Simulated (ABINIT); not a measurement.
# Excitons of SnS2 (P-3m1) on ever denser meshes, part 3 of 3

Aim: the absorption spectrum of SnS2 (P-3m1) with electron-hole interaction, and what each part of the kernel does.

ABINIT 10.8.3; PBE and many-body steps on it, plane waves. Known limits of the many-body steps: not at the basis limit; no spin-orbit coupling; coarse k mesh; bindings not settled in the k mesh.

So far. Step 11 (k mesh (9×9×6)): The lowest state lies at 2.586 eV, 0.215 eV under the direct gap. Step 12 (Empty states on the mesh, 12×12×6 mesh, 29 bands): On this mesh the gap is 1.367 eV.

**13. k mesh (12×12×6)**

This step: Bethe-Salpeter equation on PBE with a scissors shift, plane waves, norm-conserving pseudopotentials.

run.abi

```
acell 3*1.0 Angstrom
rprim 
  3.645599877581 0.000000028408 0.000000000000
  -1.822799963392 3.157182091815 0.000000000000
  0.000000000000 0.000000000000 5.893400000000
ntypat 2
znucl 50 16
natom 3
typat 1 2 2
xred 
  0.000000000000 0.000000000000 0.000000000000
  0.333333333333 0.666666666667 0.252321583226
  0.666666666667 0.333333333333 0.747678416774
pp_dirpath "pseudos"
pseudos "Sn.upf, S.upf"
ecut 38
ngkpt 12 12 6
nshiftk 1
shiftk 0 0 0
kptopt 1
chksymbreak 0
istwfk *1
occopt 1
irdwfk 1
optdriver 99
bs_calctype 1
mbpt_sciss 0.905 eV
bs_loband 16
nband 18
bs_exchange_term 1
bs_coulomb_term 21
bs_coupling 0
bs_algorithm 1
bs_freq_mesh 0 6 0.05 eV
zcut 0.1 eV
ecuteps 3
ecutwfn 19
inclvkb 2
mdf_epsinf 7.91
irdden 1
indata_prefix "in"
outdata_prefix "out"
tmpdata_prefix "tmp"
```

Started as:

```
$ OMP_NUM_THREADS=1 mpirun -n 8 abinit run.abi > log
```

Numbers of over 12 decimals in the logs are rounded to 6 here.

The log of the run:

```text
.Version 10.8.3 of ABINIT. v10.8.2 released Aug 2026.

 Symmetries : space group P-3 m 1 (#164); Bravais hP (primitive hexag.)
[... echo of the input left out ...]
== DATASET  1 ==================================================================
-   mpi_nproc: 8, omp_nthreads: 1 (-1 if OMP is not activated)

--- !DatasetInfo
iteration_state: {dtset: 1, }
dimensions: {natom: 3, nkpt: 100, mband: 18, nsppol: 1, nspinor: 1, nspden: 1, mpw: 1834, }
cutoff_energies: {ecut:  19.0, pawecutdg:  -1.0, }
[...]
Writing KS-RPA macroscopic dielectric function without local fields to file: out_RPA_NLF_MDF
 Writing GW-RPA macroscopic dielectric function without local fields to file: out_GW_NLF_MDF
 Writing EXC Macroscopic dielectric function to file: out_EXC_MDF

== END DATASET(S) ==============================================================
================================================================================

 -outvars: echo values of variables after computation  --------
           etotal      0.0000000000E+00
            nband          18
             nkpt         100
          spgroup         164
 [... the other variables as echoed above ...]

 Calculation completed.
```

Run time: 47 s. Hardware: 8 MPI ranks of Arm Neoverse V2, shared host; peak memory 2.2 GiB; 6.3 min of CPU time.

Numbers from this step:

| Quantity | Value |
| --- | --- |
| direct gap of the transition levels | 2.819 eV |
| transitions in the window | 1728 |
| first strong exciton (over a fiftieth of the strongest listed) | 2.641 eV |
| lowest state | 2.641 eV |
| binding of the lowest state below the direct gap | 0.1783 eV |
| Coulomb term of one mesh cell | 0.1332 eV |

The binding is 1.3 times the screened Coulomb term of one mesh cell (0.13 eV), so it is not shown settled.

The lowest state lies at 2.641 eV, 0.178 eV under the direct gap.

Mean over the three Cartesian directions of q; broadening 0.1 eV; transition window only. Limits: finite bands, cutoff and mesh; no spin-orbit coupling; exciton not shown settled in the k mesh. Table of ε₂ by photon energy; read off at these points:

| photon energy (eV) | BSE | no electron-hole interaction | Kohn-Sham, no shift |
| --- | --- | --- | --- |
| 0.00 | 0 | 0 | 0 |
| 0.20 | 0.00443 | 0.0037 | 0.00917 |
| 0.40 | 0.0091 | 0.0076 | 0.0191 |
| 0.60 | 0.0142 | 0.0118 | 0.0307 |
| 0.80 | 0.0199 | 0.0165 | 0.0452 |
| 1.00 | 0.0268 | 0.0219 | 0.0648 |
| 1.20 | 0.0354 | 0.0285 | 0.0942 |
| 1.40 | 0.0465 | 0.0369 | 0.144 |
| 1.60 | 0.0617 | 0.0478 | 0.247 |
| 1.80 | 0.0840 | 0.063 | 0.590 |
| 2.00 | 0.119 | 0.0853 | 1.61 |
| 2.20 | 0.184 | 0.121 | 2.88 |
| 2.40 | 0.332 | 0.188 | 3.41 |
| 2.60 | 0.921 | 0.354 | 4.21 |
| 2.80 | 2.47 | 1.09 | 4.53 |
| 2.90 | 3.26 | 1.58 | 5.04 |
| 3.00 | 3.41 | 2.37 | 4.42 |
| 3.20 | 4.00 | 2.96 | 3.54 |
| 3.40 | 4.06 | 3.88 | 3.02 |
| 3.60 | 4.45 | 4.10 | 2.52 |
| 3.80 | 3.47 | 5.04 | 1.57 |
| 4.00 | 3.03 | 4.00 | 0.575 |
| 4.20 | 2.63 | 3.38 | 0.241 |
| 4.40 | 2.34 | 2.60 | 0.144 |
| 4.60 | 1.38 | 2.33 | 0.0990 |
| 4.80 | 0.521 | 1.01 | 0.0732 |
| 5.00 | 0.220 | 0.358 | 0.0566 |
| 5.20 | 0.134 | 0.186 | 0.0452 |
| 5.40 | 0.0928 | 0.121 | 0.0369 |
| 5.60 | 0.0692 | 0.0866 | 0.0307 |
| 5.80 | 0.0539 | 0.0658 | 0.0259 |

The window of bands is narrower than in the first exciton run, so this row is not like for like with it.

**14. Empty states on the mesh, 12×12×8 mesh, 29 bands**

This step: DFT, PBE, plane waves, norm-conserving pseudopotentials.

run.abi, as its differences from that of step 13:

```diff
@@ -16,3 +16,3 @@
 ecut 38
-ngkpt 12 12 6
+ngkpt 12 12 8
 nshiftk 1
@@ -21,21 +21,10 @@
 chksymbreak 0
+iscf -2
+irdden 1
 istwfk *1
-occopt 1
-irdwfk 1
-optdriver 99
-bs_calctype 1
-mbpt_sciss 0.905 eV
-bs_loband 16
-nband 18
-bs_exchange_term 1
-bs_coulomb_term 21
-bs_coupling 0
-bs_algorithm 1
-bs_freq_mesh 0 6 0.05 eV
-zcut 0.1 eV
-ecuteps 3
-ecutwfn 19
-inclvkb 2
-mdf_epsinf 7.91
-irdden 1
+nband 29
+nbdbuf 4
+tolwfr 1e-09
+nstep 60
+prtvol 0
 indata_prefix "in"
```

The log of the run:

```text
.Version 10.8.3 of ABINIT. v10.8.2 released Aug 2026.

 Symmetries : space group P-3 m 1 (#164); Bravais hP (primitive hexag.)
[... echo of the input left out ...]
== DATASET  1 ==================================================================
-   mpi_nproc: 8, omp_nthreads: 1 (-1 if OMP is not activated)

--- !DatasetInfo
iteration_state: {dtset: 1, }
dimensions: {natom: 3, nkpt: 131, mband: 29, nsppol: 1, nspinor: 1, nspden: 1, mpw: 5185, }
cutoff_energies: {ecut:  38.0, pawecutdg:  -1.0, }
[...]
-0.59324   -0.33102   -0.25662   -0.03460    0.15326    0.15326    0.16255    0.16255
   0.17442    0.24514    0.31113    0.37551    0.37551    0.50054    0.52456    0.52456
   0.56599    0.58310    0.58310    0.60258    0.61699
 prteigrs : prtvol=0 or 1, do not print more k-points.

== END DATASET(S) ==============================================================
================================================================================

 -outvars: echo values of variables after computation  --------
            nband          29
             nkpt         131
          spgroup         164
 [... the other variables as echoed above ...]

 Calculation completed.
```

Elapsed: 37 s, on 8 MPI ranks; peak memory 0.81 GiB; 4.9 min of CPU time.

This step gave:

| Item | Value |
| --- | --- |
| gap | 1.382 eV |
| k of the valence top | 0.0833, 0.0833, 0 |
| k of the conduction bottom | 0.5, 0, 0.375 |
| least direct gap | 1.882 eV |
| k points computed | 131 |
| lowest point of the top converged band, above the valence top | 9.673 eV |

On this mesh the gap is 1.382 eV.

**15. k mesh (12×12×8)**

This step: Bethe-Salpeter equation on PBE with a scissors shift, plane waves, norm-conserving pseudopotentials.

run.abi, as its differences from that of step 14:

```diff
@@ -21,10 +21,21 @@
 chksymbreak 0
-iscf -2
+istwfk *1
+occopt 1
+irdwfk 1
+optdriver 99
+bs_calctype 1
+mbpt_sciss 0.905 eV
+bs_loband 16
+nband 18
+bs_exchange_term 1
+bs_coulomb_term 21
+bs_coupling 0
+bs_algorithm 1
+bs_freq_mesh 0 6 0.05 eV
+zcut 0.1 eV
+ecuteps 3
+ecutwfn 19
+inclvkb 2
+mdf_epsinf 7.91
 irdden 1
-istwfk *1
-nband 29
-nbdbuf 4
-tolwfr 1e-09
-nstep 60
-prtvol 0
 indata_prefix "in"
```

The log of the run:

```text
.Version 10.8.3 of ABINIT. v10.8.2 released Aug 2026.

 Symmetries : space group P-3 m 1 (#164); Bravais hP (primitive hexag.)
[... echo of the input left out ...]
== DATASET  1 ==================================================================
-   mpi_nproc: 8, omp_nthreads: 1 (-1 if OMP is not activated)

--- !DatasetInfo
iteration_state: {dtset: 1, }
dimensions: {natom: 3, nkpt: 131, mband: 18, nsppol: 1, nspinor: 1, nspden: 1, mpw: 1830, }
cutoff_energies: {ecut:  19.0, pawecutdg:  -1.0, }
[...]
Writing KS-RPA macroscopic dielectric function without local fields to file: out_RPA_NLF_MDF
 Writing GW-RPA macroscopic dielectric function without local fields to file: out_GW_NLF_MDF
 Writing EXC Macroscopic dielectric function to file: out_EXC_MDF

== END DATASET(S) ==============================================================
================================================================================

 -outvars: echo values of variables after computation  --------
           etotal      0.0000000000E+00
            nband          18
             nkpt         131
          spgroup         164
 [... the other variables as echoed above ...]

 Calculation completed.
```

Elapsed: 88 s, on 8 MPI ranks; peak memory 2.8 GiB; 12 min of CPU time.

This step gave:

```yaml
direct_gap_of_the_transition_levels: 2.786 eV
transitions_in_the_window: 2304
first_strong_exciton_over_a_fiftieth_of_the_strongest_listed: 2.631 eV
lowest_state: 2.631 eV
binding_of_the_lowest_state_below_the_direct_gap: 0.1550 eV
coulomb_term_of_one_mesh_cell: 0.1210 eV
```

The binding is 1.3 times the screened Coulomb term of one mesh cell (0.12 eV), so it is not shown settled.

The lowest state lies at 2.631 eV, 0.155 eV under the direct gap.

The window of bands is narrower than in the first exciton run, so this row is not like for like with it.

**16. Triplet (no exchange term)**

run.abi, as its differences from that of step 15:

```diff
@@ -16,3 +16,3 @@
 ecut 38
-ngkpt 12 12 8
+ngkpt 3 3 2
 nshiftk 1
@@ -27,6 +27,6 @@
 mbpt_sciss 0.905 eV
-bs_loband 16
-nband 18
-bs_exchange_term 1
-bs_coulomb_term 21
+bs_loband 13
+nband 19
+bs_exchange_term 0
+bs_coulomb_term 11
 bs_coupling 0
@@ -38,4 +38,3 @@
 inclvkb 2
-mdf_epsinf 7.91
-irdden 1
+irdscr 1
 indata_prefix "in"
```

The log of the run:

```text
.Version 10.8.3 of ABINIT. v10.8.2 released Aug 2026.

 Symmetries : space group P-3 m 1 (#164); Bravais hP (primitive hexag.)
[... echo of the input left out ...]
== DATASET  1 ==================================================================
-   mpi_nproc: 8, omp_nthreads: 1 (-1 if OMP is not activated)

--- !DatasetInfo
iteration_state: {dtset: 1, }
dimensions: {natom: 3, nkpt: 6, mband: 19, nsppol: 1, nspinor: 1, nspden: 1, mpw: 1830, }
cutoff_energies: {ecut:  19.0, pawecutdg:  -1.0, }
[...]
Writing KS-RPA macroscopic dielectric function without local fields to file: out_RPA_NLF_MDF
 Writing GW-RPA macroscopic dielectric function without local fields to file: out_GW_NLF_MDF
 Writing EXC Macroscopic dielectric function to file: out_EXC_MDF

== END DATASET(S) ==============================================================
================================================================================

 -outvars: echo values of variables after computation  --------
           etotal      0.0000000000E+00
            nband          19
             nkpt           6
          spgroup         164
 [... the other variables as echoed above ...]

 Calculation completed.
```

Wall time 2.6 s (8 MPI ranks); peak memory 0.09 GiB.

The lowest triplet lies at 2.483 eV; without spin-orbit coupling triplets are dark, so no spectrum is read.

**17. Window without empty bands**

run.abi, as its differences from that of step 16:

```diff
@@ -28,4 +28,4 @@
 bs_loband 13
-nband 19
-bs_exchange_term 0
+nband 17
+bs_exchange_term 1
 bs_coulomb_term 11
@@ -34,3 +34,3 @@
 bs_freq_mesh 0 6 0.05 eV
-zcut 0.1 eV
+zcut 0.15 eV
 ecuteps 3
```

The log of the run:

```text
.Version 10.8.3 of ABINIT. v10.8.2 released Aug 2026.

 Symmetries : space group P-3 m 1 (#164); Bravais hP (primitive hexag.)
================================================================================
 Values of the parameters that define the memory need of the present run
     intxc =       0    ionmov =       0      iscf =       7    lmnmax =       6
     lnmax =       6     mgfft =      45  mpssoang =       3    mqgrid =    3001
     natom =       3  nloc_mem =       1    nspden =       1   nspinor =       1
    nsppol =       1      nsym =      12    n1xccc =    2501    ntypat =       2
    occopt =       1   xclevel =       2
-    mband =          17        mffmem =           1         mkmem =           1
       mpw =        1830          nfft =       40500          nkpt =           6
================================================================================
  Rough estimation (10% accuracy) of disk space for files :
================================================================================

--------------------------------------------------------------------------------
------------- Echo of variables that govern the present computation ------------
--------------------------------------------------------------------------------
 -outvars: echo values of preprocessed input variables --------
            acell      1.8897261259E+00  1.8897261259E+00  1.8897261259E+00 Bohr

     bs_algorithm           1
     bs_freq_mesh      0.00000000E+00  2.20495933E-01  1.83746611E-03 Hartree
        bs_loband          13
      chksymbreak           0
             ecut      1.90000000E+01 Hartree
          ecuteps      3.00000000E+00 Hartree
          ecutwfn      1.90000000E+01 Hartree
-          fftalg         312
           irdscr           1
[...]
- 50.00000  22.00000  171031                  znucl, zion, pspdat
12 -101130 2 -1 1628                          pspcod,pspxc,lmax,lloc,mmax
     nproj     2     2     2
  pspatm : epsatm=   27.31087254
         --- l  ekb(1:nproj) -->
[...]
pspatm: atomic psp has been read  and splines computed

- S Generated using ONCVPSP code by D. R. Hamann
- 16.00000   6.00000  220131                  znucl, zion, pspdat
12 -101130 2 -1 1148                          pspcod,pspxc,lmax,lloc,mmax
     nproj     2     2     2
  pspatm : epsatm=    9.04179067
         --- l  ekb(1:nproj) -->
[...]
1    3.022426    0.737017
             2   -5.033160   -1.531047
 pspatm: atomic psp has been read  and splines computed

   1.54341143E+03                                ecore*ucvol(ha*bohr**3)
--------------------------------------------------------------------------------

 ==== K-mesh for the wavefunctions ====
 Number of points in the irreducible wedge :     6
 Reduced coordinates and weights :

     1)     0.00000000E+00  0.00000000E+00  0.00000000E+00       0.05556
     2)     3.33333333E-01  0.00000000E+00  0.00000000E+00       0.33333
     3)     3.33333333E-01  3.33333333E-01  0.00000000E+00       0.11111
[...]
Together with 12 symmetry operations and time-reversal symmetry
 yields    18 points in the full Brillouin Zone.

 ==== Q-mesh for the screening function ====
 Number of points in the irreducible wedge :     6
 Reduced coordinates and weights :

[...]
5)     3.33333333E-01  0.00000000E+00  5.00000000E-01       0.33333
     6)     3.33333333E-01  3.33333333E-01  5.00000000E-01       0.11111

 Together with 12 symmetry operations and time-reversal symmetry
 yields    18 points in the full Brillouin Zone.

--- !ERROR
message: |
    BSp%nbnds cannot be smaller than homo
    while BSp%nbnds = 17 and Dtset%nelect =    34.00

--- !ERROR
message: |
    BSp%nbnds cannot be smaller than homo
    while BSp%nbnds = 17 and Dtset%nelect =    34.00

--- from the log ---
BSp%nbnds cannot be smaller than homo
    while BSp%nbnds = 17 and Dtset%nelect =    34.00
```

It took 1.7 s on 8 MPI ranks; peak memory 0.06 GiB.

The run stopped with an error after 1.7 s.

The program's words: BSp%nbnds cannot be smaller than homo while BSp%nbnds = 17 and Dtset%nelect =    34.00

The fault put into this input: window without empty bands.

**18. The runs together**

Times are wall times on 8 MPI ranks of Arm Neoverse V2, shared host, good to a factor of about two.

| run | mesh | transitions | broadening (eV) | direct gap (eV) | lowest state (eV) | binding (eV) | mesh cell's term (eV) | tallest peak (eV) | height | time |
| --- | --- | --- | --- | --- | --- | --- | --- | --- | --- | --- |
| excitons | 3×3×2 | 180 | 0.1 | 2.829 | 2.594 | 0.235 | 0.336 | 4.30 | 56.1 | 2.6 s |
| model screening | 3×3×2 | 36 | 0.1 | 2.829 | 2.475 | 0.354 | 0.484 | 2.50 | 9.08 | 2.4 s |
| k mesh (6×6×4) | 6×6×4 | 288 | 0.1 | 2.796 | 2.536 | 0.260 | 0.242 | 3.55 | 5.07 | 4.6 s |
| k mesh (9×9×6) | 9×9×6 | 972 | 0.1 | 2.800 | 2.586 | 0.215 | 0.161 | 3.35 | 4.34 | 17 s |
| k mesh (12×12×6) | 12×12×6 | 1728 | 0.1 | 2.819 | 2.641 | 0.178 | 0.133 | 3.60 | 4.45 | 47 s |
| k mesh (12×12×8) | 12×12×8 | 2304 | 0.1 | 2.786 | 2.631 | 0.155 | 0.121 | 3.50 | 4.38 | 88 s |
| triplet (no exchange term) | 3×3×2 | 180 | 0.1 | 2.829 | 2.483 | 0.346 | 0.336 | - | - | 2.6 s |

**19. Summary of results**

```yaml
excitons: lowest state 2.594 eV (not settled in the k mesh)
model_screening: lowest state 2.475 eV (not settled in the k mesh)
k_mesh_6x6x4: lowest state 2.536 eV (not settled in the k mesh)
k_mesh_9x9x6: lowest state 2.586 eV (not settled in the k mesh)
k_mesh_12x12x6: lowest state 2.641 eV (not settled in the k mesh)
k_mesh_12x12x8: lowest state 2.631 eV (not settled in the k mesh)
triplet_no_exchange_term: lowest state 2.483 eV (not settled in the k mesh)
```

What this shows: On the 3×3×2 mesh the lowest exciton lies at 2.594 eV, 0.235 eV below the direct gap; one cell of the mesh carries a screened Coulomb term of 0.34 eV by a cubic estimate, rough for this lattice, so this binding is not shown settled. Between the two densest meshes the binding falls by 1.91 of the fall in the mesh cell's term (the screened Coulomb energy of a charge repeated on the supercell that the mesh stands for). The binding is still 1.3 times that term, so the mesh does not resolve the exciton and no limit can be drawn. Model screening, against «excitons (3×3×2)»: the lowest state moves by −0.119 eV (keys changed: bs_loband, nband, bs_coulomb_term, irdscr, mdf_epsinf and irdden). k mesh (6×6×4), against «model screening (3×3×2)»: the lowest state moves by +0.060 eV (keys changed: ngkpt). k mesh (9×9×6), against «k mesh (6×6×4)»: the lowest state moves by +0.050 eV (keys changed: ngkpt). k mesh (12×12×6), against «k mesh (9×9×6)»: the lowest state moves by +0.055 eV (keys changed: ngkpt). k mesh (12×12×8), against «k mesh (12×12×6)»: the lowest state moves by −0.009 eV (keys changed: ngkpt). Triplet (no exchange term), against «excitons (3×3×2)»: the lowest state moves by −0.111 eV (keys changed: bs_exchange_term). Triplets are dark. A rigid shift treats all transitions alike. In the G0W0 table the openings from the upper filled bands to the empty bands at the same k run from +0.80 to +0.94 eV (median +0.87), where the shift is +0.91 eV, so peaks stand off by such differences. Lines within a few meV of each other can be one level split by numerical noise, or distinct levels. Screening is static and electronic alone, and only transitions inside the band window count. The 3×3×2 mesh is coarse for this cell, which bears on the long-range parts of exchange and screening. The many-body steps are scalar-relativistic: spin-orbit coupling is not in them.

[Paths, hosts, dates, memory and timing lines, banners, echoed tables and standing remarks are left out of the program output.]

[Logs are printed without paths, hosts, clocks, repeated set-up lines and the standing remarks that a program may print on its own settings, such as how far it seeks lower states.]

[Runs of the session that timed out or met a known fault of the program may be left out.]

[Hosts, paths, dates, database ids (printed as entryN), source tags and the programs' standing remarks are cut or masked in the printed files.]

[G0W0 gaps are taken among the corrected bands and points alone; a level outside them can change the order at an edge.]

[Where the unnamed code stands beside ABINIT at settings called matched, ABINIT's density can come from a denser mesh and the files from another edition; pairs whose starting gaps differed by over 0.03 eV were left out, so agreement reads better than it is.]
